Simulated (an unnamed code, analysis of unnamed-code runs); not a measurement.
# V_O (0) in a 72-atom cell of SiO2 (P3_221)

Aim: the structure, spin and electronic states of V_O in SiO2 (P3_221) with charge 0. The model is a cell of 72 host atoms with 1 O taken out.

Main program and level: unnamed code; plane-wave PAW DFT, PBE; relaxation and single points of a defect supercell.

## 1. The starting structure

The cell holds 71 atoms: 24 Si and 47 O. Its edges and angles: a = 10.042 Å, b = 10.042 Å, c = 11.019 Å, α = 90.0°, β = 90.0°, γ = 120.0°. It derives from SiO2 (space group P3_221). Nearest the centre at fractional (0.293, 0.421, 0.436): Si10 at 1.63 Å, Si20 at 1.63 Å, O16 at 2.63 Å, O26 at 2.65 Å, O6 at 2.65 Å, O24 at 2.65 Å, O4 at 2.68 Å, O14 at 2.68 Å.

As a file:

```xyz
71
Lattice="10.0416 0.0000 0.0000 -5.0208 8.6963 0.0000 0.0000 0.0000 11.0185" Properties=species:S:1:pos:R:3 pbc="T T T"
Si   -1.1961    2.0718    1.8364
Si    1.3143    2.2764    0.0000
Si    2.3923    0.0000    3.6728
O    -1.0719    3.2356    2.9687
O     0.2442    1.8021    1.1323
O     1.4385    1.1125    4.3770
O     2.7546    2.5461    0.7042
O     3.3381    0.6895    2.5406
Si   -1.1961    2.0718    7.3457
Si    1.3143    2.2764    5.5093
Si    2.3923    0.0000    9.1821
O    -1.0719    3.2356    8.4779
O     0.8277    3.6586   10.3144
O     0.2442    1.8021    6.6415
O     1.4385    1.1125    9.8863
O     2.7546    2.5461    6.2134
O     3.3381    0.6895    8.0499
Si   -3.7066    6.4199    1.8364
Si   -1.1961    6.6245    0.0000
Si   -0.1181    4.3482    3.6728
O    -3.5823    7.5838    2.9687
O    -1.6827    8.0068    4.8051
O    -2.2662    6.1502    1.1323
O    -1.0719    5.4607    4.3770
O     0.2442    6.8943    0.7042
O     0.8277    5.0377    2.5406
Si   -3.7066    6.4199    7.3457
Si   -1.1961    6.6245    5.5093
Si   -0.1181    4.3482    9.1821
O    -3.5823    7.5838    8.4779
O    -1.6827    8.0068   10.3144
O    -2.2662    6.1502    6.6415
O    -1.0719    5.4607    9.8863
O     0.2442    6.8943    6.2134
O     0.8277    5.0377    8.0499
Si    3.8247    2.0718    1.8364
Si    6.3351    2.2764    0.0000
Si    7.4131    0.0000    3.6728
O     3.9489    3.2356    2.9687
O     5.8485    3.6586    4.8051
O     5.2650    1.8021    1.1323
O     6.4593    1.1125    4.3770
O     7.7754    2.5461    0.7042
O     8.3589    0.6895    2.5406
Si    3.8247    2.0718    7.3457
Si    6.3351    2.2764    5.5093
Si    7.4131    0.0000    9.1821
O     3.9489    3.2356    8.4779
O     5.8485    3.6586   10.3144
O     5.2650    1.8021    6.6415
O     6.4593    1.1125    9.8863
O     7.7754    2.5461    6.2134
O     8.3589    0.6895    8.0499
Si    1.3143    6.4199    1.8364
Si    3.8247    6.6245    0.0000
Si    4.9027    4.3482    3.6728
O     1.4385    7.5838    2.9687
O     3.3381    8.0068    4.8051
O     2.7546    6.1502    1.1323
O     3.9489    5.4607    4.3770
O     5.2650    6.8943    0.7042
O     5.8485    5.0377    2.5406
Si    1.3143    6.4199    7.3457
Si    3.8247    6.6245    5.5093
Si    4.9027    4.3482    9.1821
O     1.4385    7.5838    8.4779
O     3.3381    8.0068   10.3144
O     2.7546    6.1502    6.6415
O     3.9489    5.4607    9.8863
O     5.2650    6.8943    6.2134
O     5.8485    5.0377    8.0499
```

Screening for the image-charge correction: ε∞ = (2.49, 2.49, 2.52), ε0 = (4.63, 4.63, 4.85), from a response run on this crystal (DFPT, PBEsol) at that run's own cell.

The cell's shortest repeat is 10.0 Å.

## 2. Geometry, PBE

Each atom starts 0.05 Å or so off its site in a random direction. Forces are taken at the zone centre alone.

Contents of q0.relax_smeared/input.yaml:

```yaml
crystal:
  lattice:
    - [5.02081909, 0.0, 0.0]
    - [-2.51040954, 4.34815688, 0.0]
    - [0.0, 0.0, 5.50927426]
  atoms:
    - { symbol: Si, position: [0.0, 0.47647467, 0.33333333] }
    - { symbol: Si, position: [0.52352533, 0.52352533, 0.0] }
    - { symbol: Si, position: [0.47647467, 0.0, 0.66666667] }
    - { symbol: O, position: [0.15858011, 0.74413721, 0.53885049] }
    - { symbol: O, position: [0.5855571, 0.84141989, 0.87218382] }
    - { symbol: O, position: [0.25586279, 0.4144429, 0.20551716] }
    - { symbol: O, position: [0.4144429, 0.25586279, 0.79448284] }
    - { symbol: O, position: [0.84141989, 0.5855571, 0.12781618] }
    - { symbol: O, position: [0.74413721, 0.15858011, 0.46114951] }
  supercell: [2, 2, 2]
  defects: [{ vacancy: 4 }]
basis:
  ecutwfc: 420
  xc_grid: 2
hamiltonian:
  xc: pbe
  pseudopotentials: { kind: paw, paw: { folder: soft_1 } }
kpoints:
  mp_grid: { grid: [1, 1, 1] }
scf:
  occupations: { method: fermi_dirac, width: 0.01 }
  max_iter: 60
output:
  forces: true
  charged_corrections: { epsilon: [2.49, 2.49, 2.52], static_epsilon: [4.63, 4.63, 4.85] }
relax:
  f_tol: 0.01
  max_steps: 80
  random_displacement: { amplitude: 0.05, seed: 6568 }
checkpoint:
  write: "../q0.relax_smeared.run"
  compress: false
  write_wavefunctions: true
  write_every: 100000
```

Started as:

```sh
> dft run input.yaml --threads 4 --pin off --max-ram 11304MiB --backend cpu --events-out ev --progress --plain --runs-dir out
```

Numbers of over 12 decimals in the logs are rounded to 6 here.

The program printed:

```text
[... repeated set-up lines and file paths are left out, and long positions are rounded to six places ...]
Engine: dft, aarch64-unknown-linux-gnu
Pseudopotentials: kind: paw
Pseudopotential: Si, paw, valence charge 4, recommended cutoff 420 eV (normal), soft_1/Si.paw
Pseudopotential: O, paw, valence charge 6, recommended cutoff 420 eV (normal), soft_1/O.paw
Functional definition: PBE
  parameter kappa = 0.804
  parameter beta = 0.066725
  exchange = pbe_x(kappa = kappa, mu = beta*pi^2/3)
  correlation = pbe_c(beta = beta)
Crystal: 71 atoms, lattice volume = 962.197 Å³
Basis set: ecut = 420 eV, 18793 PW (Γ), exchange–correlation on 144×144×150 points (8 copies of the dense FFT grid, shifted against one another)
Bands: 260, of which v1, the nominal top of the filled ones, is band 189 counted from 1 (188 counted from 0)
Symmetry: 1 space group operations
k-points: 1
Non-local potential: Si, projectors of the file, l = 0: 2, l = 1: 2, l = 2: 1
Non-local potential: O, projectors of the file, l = 0: 2, l = 1: 2, l = 2: 1
PAW form: soft (Blöchl's): semilocal exchange-correlation on the pseudo side does not see the compensation charge
PAW one-centre angular grid: Si, 110 points (default); XC on 64 Gauss nodes
PAW one-centre angular grid: O, 110 points (default); XC on 64 Gauss nodes
Initial density: superposition of atomic densities (chi_scale 0.1, normalization cell, long waves kept (reshape's long-wave potential 0.19 eV rms))
Initial wavefunctions: pseudopotential atomic-orbital guess
Functional: x = pbe(κ = 0.804, μ = 0.219515), c = pbe(β = 0.066725)
SCF iter   1: F=—  HF=-42043.514719 eV  |F-HF|=—  |Δ(HF+E_count)|=         —  Δρ=1.27e-1  dr2=1.42e2  ethr=3.10e-3  ⟨swp⟩=6.0  Hψ=1162  notcnv=0  defer=43
preconditioner: auto → Resta (q_TF=auto, 2.335 Å⁻¹)  ε∞=2.7  [insulator: Δε(μ)=4.012 eV  Ē_g=17.695 eV  σ=0.010 eV  W_gap=1.00  n_scr=212 (ndim 8)  ℏωp=23.3 eV  f_vac=0.014  D(μ)=0.00/eV (n_scr^D=0)  ε∞_Penn≈2.7]
SCF iter   2: F=—  HF=-42004.805020 eV  |F-HF|=—  |Δ(HF+E_count)|=    3.87e1  Δρ=4.31e-2  dr2=7.59e0  ethr=3.10e-3  ⟨swp⟩=4.0  Hψ=649  notcnv=0  defer=62
SCF iter   3: F=—  HF=-42004.308865 eV  |F-HF|=—  |Δ(HF+E_count)|=   4.96e-1  Δρ=2.12e-2  dr2=2.46e0  ethr=2.01e-3  ⟨swp⟩=2.0  Hψ=308  notcnv=0  defer=62
SCF iter   4: F=—  HF=-42004.436129 eV  |F-HF|=—  |Δ(HF+E_count)|=   1.27e-1  Δρ=3.03e-3  dr2=6.65e-2  ethr=6.51e-4  ⟨swp⟩=4.0  Hψ=401  notcnv=0  defer=62
SCF iter   5: F=—  HF=-42004.450954 eV  |F-HF|=—  |Δ(HF+E_count)|=   1.48e-2  Δρ=1.34e-3  dr2=1.40e-2  ethr=1.76e-5  ⟨swp⟩=3.0  Hψ=466  notcnv=0  defer=62
SCF iter   6: F=—  HF=-42004.460356 eV  |F-HF|=—  |Δ(HF+E_count)|=   9.40e-3  Δρ=4.68e-4  dr2=1.98e-3  ethr=3.70e-6  ⟨swp⟩=3.0  Hψ=339  notcnv=0  defer=62
SCF iter   7: F=—  HF=-42004.461971 eV  |F-HF|=—  |Δ(HF+E_count)|=   1.61e-3  Δρ=1.73e-4  dr2=2.24e-4  ethr=5.24e-7  ⟨swp⟩=2.0  Hψ=380  notcnv=0  defer=62
SCF iter   8: F=—  HF=-42004.462078 eV  |F-HF|=—  |Δ(HF+E_count)|=   1.07e-4  Δρ=4.60e-5  dr2=1.36e-5  ethr=5.93e-8  ⟨swp⟩=2.0  Hψ=349  notcnv=0  defer=62
SCF iter   9: F=-42004.462102 eV  HF=-42004.462101 eV  |F-HF|=1.28e-6  |Δ(HF+E_count)|=   2.27e-5  Δρ=1.25e-5  dr2=1.33e-6  ethr=6.61e-10  ⟨swp⟩=5.0  Hψ=960  notcnv=0
SCF 1 converged in 9 iterations: F = -42004.462102 eV  dr2 = 1.33e-6
  greatest PAW one-centre occupation: 0.863 electrons in one spin orbital (limit 2), on the O atom at site 52 (counted from 0), in its partial waves of l = 0
relax step   1: F+E_penalty+E_count = -42004.46210202 eV  Δ(F+E_penalty+E_count) = +0.000e0 eV  max|allowed force component| = 3.779e0 eV/Å  Δτ_max = 0.0000 Å  (9 SCF iters, dr2 threshold 2.50e-6 eV, accepted)
[... the SCF cycles and remarks between the steps are left out from here to the last step ...]
relax step   2: F+E_penalty+E_count = -42006.35412878 eV  Δ(F+E_penalty+E_count) = -1.892e0 eV  max|allowed force component| = 2.635e0 eV/Å  Δτ_max = 0.1642 Å  (6 SCF iters, dr2 threshold 1.00e-4 eV, accepted)
relax step   3: F+E_penalty+E_count = -42007.60098093 eV  Δ(F+E_penalty+E_count) = -1.247e0 eV  max|allowed force component| = 9.378e-1 eV/Å  Δτ_max = 0.2000 Å  (6 SCF iters, dr2 threshold 1.00e-4 eV, accepted)
relax step   4: F+E_penalty+E_count = -42007.88229105 eV  Δ(F+E_penalty+E_count) = -2.813e-1 eV  max|allowed force component| = 1.846e-1 eV/Å  Δτ_max = 0.2000 Å  (6 SCF iters, dr2 threshold 1.00e-4 eV, accepted)
relax step   5: F+E_penalty+E_count = -42007.92079410 eV  Δ(F+E_penalty+E_count) = -3.850e-2 eV  max|allowed force component| = 1.060e-1 eV/Å  Δτ_max = 0.1155 Å  (7 SCF iters, dr2 threshold 2.13e-6 eV, accepted)
relax step   6: F+E_penalty+E_count = -42007.92446086 eV  Δ(F+E_penalty+E_count) = -3.667e-3 eV  max|allowed force component| = 7.211e-2 eV/Å  Δτ_max = 0.0567 Å  (7 SCF iters, dr2 threshold 7.02e-7 eV, accepted)
relax step   7: F+E_penalty+E_count = -42007.92502879 eV  Δ(F+E_penalty+E_count) = -5.679e-4 eV  max|allowed force component| = 2.057e-2 eV/Å  Δτ_max = 0.0198 Å  (5 SCF iters, dr2 threshold 1.71e-6 eV, accepted)
relax step   8: F+E_penalty+E_count = -42007.92515239 eV  Δ(F+E_penalty+E_count) = -1.236e-4 eV  max|allowed force component| = 1.069e-2 eV/Å  Δτ_max = 0.0112 Å  (6 SCF iters, accepted)
SCF iter   1: F=—  HF=-42007.925878 eV  |F-HF|=—  |Δ(HF+E_count)|=         —  Δρ=2.06e-4  dr2=2.86e-4  ethr=7.72e-7  ⟨swp⟩=5.0  Hψ=617  notcnv=0  defer=67
SCF iter   2: F=—  HF=-42007.925806 eV  |F-HF|=—  |Δ(HF+E_count)|=   7.23e-5  Δρ=1.09e-4  dr2=8.06e-5  ethr=7.57e-8  ⟨swp⟩=2.0  Hψ=442  notcnv=0  defer=67
SCF iter   3: F=—  HF=-42007.925178 eV  |F-HF|=—  |Δ(HF+E_count)|=   6.28e-4  Δρ=2.52e-5  dr2=3.73e-6  ethr=2.13e-8  ⟨swp⟩=2.0  Hψ=368  notcnv=0  defer=67
SCF iter   4: F=—  HF=-42007.925177 eV  |F-HF|=—  |Δ(HF+E_count)|=   4.89e-7  Δρ=9.80e-6  dr2=5.53e-7  ethr=9.87e-10  ⟨swp⟩=2.0  Hψ=379  notcnv=0  defer=67
SCF iter   5: F=—  HF=-42007.925177 eV  |F-HF|=—  |Δ(HF+E_count)|=   5.61e-8  Δρ=3.87e-6  dr2=1.04e-7  ethr=2.65e-11  ⟨swp⟩=4.0  Hψ=786  notcnv=0
SCF iter   6: F=-42007.925177 eV  HF=-42007.925177 eV  |F-HF|=5.94e-9  |Δ(HF+E_count)|=   1.49e-8  Δρ=1.33e-6  dr2=1.42e-8  ethr=2.65e-11  ⟨swp⟩=4.0  Hψ=776  notcnv=0
SCF 9 converged in 6 iterations: F = -42007.925177 eV  dr2 = 1.42e-8
relax step   9: F+E_penalty+E_count = -42007.92517741 eV  Δ(F+E_penalty+E_count) = -2.502e-5 eV  max|allowed force component| = 2.382e-3 eV/Å  Δτ_max = 0.0046 Å  (6 SCF iters, accepted)
NSCF: frozen V_eff on 1 k-points
the band table was solved once a step of the walk had ended and its energy, with any forces and stress, was formed, with the checks that follow a solve (1284 applications of the Hamiltonian). They found nothing against the state; [...]
SCF converged after 6 iterations
Free energy (F): -42007.925177 eV
Harris-Foulkes:  -42007.925177 eV  (|F-HF|=5.94e-9)
Internal energy: -42007.925177 eV  (E = F + TS)
E sigma→0 (E₀):  -42007.925177 eV
Fermi energy:    4.978456 eV
--- Per-component energies (eV) ---
  E_band       = -1825.370474
  E_kinetic    = 9129.079544
  E_local      = -24055.777189  (includes V_loc(G=0)·N_el)
  E_nonlocal   = 2979.882743
  E_hartree    = 8866.844327
  E_xc         = -4741.453383
  E_vxc        = -5469.417311  (∫ρ·V_xc dr)
  E_paw        = -19978.926051  (= ΣΔE_a)
  E_vpaw       = -2142.863732  (= ΣTr[D̂ρ^β])
  E_aug_tail   = 0.039240  (compensation charges beyond the density's cutoff)
  E_ewald      = -14207.614409
  E_smearing   = -0.000000  (= −TS)
  E_closure    = -0.000000  (closes the sum)
  Σ components = -42007.925177   (vs F -42007.925177, Δ=0.00e0)
--- Forces (eV/Å), atoms counted from 1 ---
  atom   1  Si     0.00011831    -0.00090406    -0.00039904
  atom   2  Si     0.00047409    -0.00013571    -0.00020070
  [... 1 atom left out ...]
  atom   4  O      0.00136093     0.00070484     0.00179593
  [... 1 atom left out ...]
  atom   6  O     -0.00060102     0.00123556     0.00008143
  [... 3 atoms left out ...]
  atom  10  Si    -0.00022511    -0.00210882     0.00063461
  [... 3 atoms left out ...]
  atom  14  O      0.00139008     0.00052448    -0.00153947
  [... 1 atom left out ...]
  atom  16  O     -0.00160253     0.00095364    -0.00147475
  [... 3 atoms left out ...]
  atom  20  Si    -0.00081024     0.00238177    -0.00135092
  [... 3 atoms left out ...]
  atom  24  O      0.00041738    -0.00102540     0.00016818
  [... 1 atom left out ...]
  atom  26  O     -0.00034816    -0.00226056     0.00196452
  [... 7 atoms left out ...]
  atom  34  O      0.00041829    -0.00014320     0.00031378
  atom  35  O      0.00021584    -0.00039697    -0.00030922
  [... 36 atoms left out ...]
  max |Σ_I F_I| component: 1.32e-5 eV/Å
--- Band table (eV) ---
  k-point 0: bands = ["-17.2939", "-16.8913", "-16.8811", "-16.8537", [... 252 left out ...] "13.3754", "13.4557", "13.4861", "13.5159"]
--- Relaxed structure (9 steps of the walk, 9 accepted, 0 SCFs on fresh bases) ---
  F+E_penalty+E_count = -42007.92517741 eV   max|allowed force component| = 2.382e-3 eV/Å
  atoms:
    - { symbol: Si, position: [0.000769, 0.241238, 0.168286] }
    - { symbol: Si, position: [0.259907, 0.256147, 0.000273] }
    [... 1 atom left out ...]
    - { symbol: O, position: [0.086015, 0.365012, 0.277311] }
    [... 1 atom left out ...]
    - { symbol: O, position: [0.226135, 0.129007, 0.399849] }
    [... 3 atoms left out ...]
    - { symbol: Si, position: [0.259241, 0.278621, 0.482003] }
    [... 3 atoms left out ...]
    - { symbol: O, position: [0.111664, 0.220156, 0.573687] }
    [... 1 atom left out ...]
    - { symbol: O, position: [0.408750, 0.321815, 0.569196] }
    [... 3 atoms left out ...]
    - { symbol: Si, position: [0.249115, 0.471011, 0.349616] }
    [... 3 atoms left out ...]
    - { symbol: O, position: [0.224576, 0.596093, 0.427204] }
    [... 1 atom left out ...]
    - { symbol: O, position: [0.383214, 0.566115, 0.246870] }
    [... 7 atoms left out ...]
    - { symbol: O, position: [0.425617, 0.808819, 0.573616] }
    - { symbol: O, position: [0.382486, 0.589689, 0.733795] }
    [... 36 atoms left out ...]
```

Wall time 46 s (4 threads of Arm Neoverse V1, shared host); peak memory 1.1 GiB.

Relaxation path:

| step | energy less that of the first step (eV) | largest force component (eV/Å) |
| --- | --- | --- |
| 1 | 0.0000 | 3.7788 |
| 2 | -1.8920 | 2.6351 |
| 3 | -3.1389 | 0.9378 |
| 4 | -3.4202 | 0.1846 |
| 5 | -3.4587 | 0.1060 |
| 6 | -3.4624 | 0.0721 |
| 7 | -3.4629 | 0.0206 |
| 8 | -3.4631 | 0.0107 |
| 9 | -3.4631 | 0.0024 |

The atoms that moved most (Å, from the sites as typed, ahead of the random displacement, the mean shift of all atoms taken out):

| atom | dx | dy | dz | length |
| --- | --- | --- | --- | --- |
| O24 | 0.329 | -0.280 | 0.331 | 0.545 |
| O14 | -0.233 | 0.109 | -0.319 | 0.410 |
| Si20 | 0.250 | -0.256 | 0.180 | 0.400 |
| O50 | -0.322 | 0.013 | -0.228 | 0.395 |
| O16 | -0.271 | 0.249 | 0.059 | 0.373 |
| O52 | -0.284 | -0.034 | 0.204 | 0.351 |
| O22 | 0.013 | -0.270 | -0.175 | 0.323 |
| O26 | 0.173 | -0.118 | 0.181 | 0.277 |

The largest force component ends at 0.0024 eV/Å, within the tolerance of 0.01 eV/Å. The energy fell by 3.46 eV, counted from the randomly displaced start.

Neighbours of the ideal centre at the end:

| atom | distance (Å) |
| --- | --- |
| Si20 | 1.256 |
| Si10 | 1.387 |
| O24 | 2.188 |
| O16 | 2.377 |
| O26 | 2.445 |
| O14 | 2.449 |
| O4 | 2.554 |
| O6 | 2.688 |

Among the atoms that came to bonding distance: Si10–Si20 2.46 Å (from 3.12).

[end of part 1 of 2]

[Logs are printed without paths, hosts, clocks, repeated set-up lines and the standing remarks that a program may print on its own settings, such as how far it seeks lower states.]

[Hosts, paths, dates, database ids (printed as entryN), source tags and the programs' standing remarks are cut or masked in the printed files.]

[A defect's name tells the site on which it was built; relaxed atoms can leave that site.]

[For some hosts the program warned that the k-mesh of the response run may be too coarse for force constants and the static dielectric constant; such warnings are not shown here.]
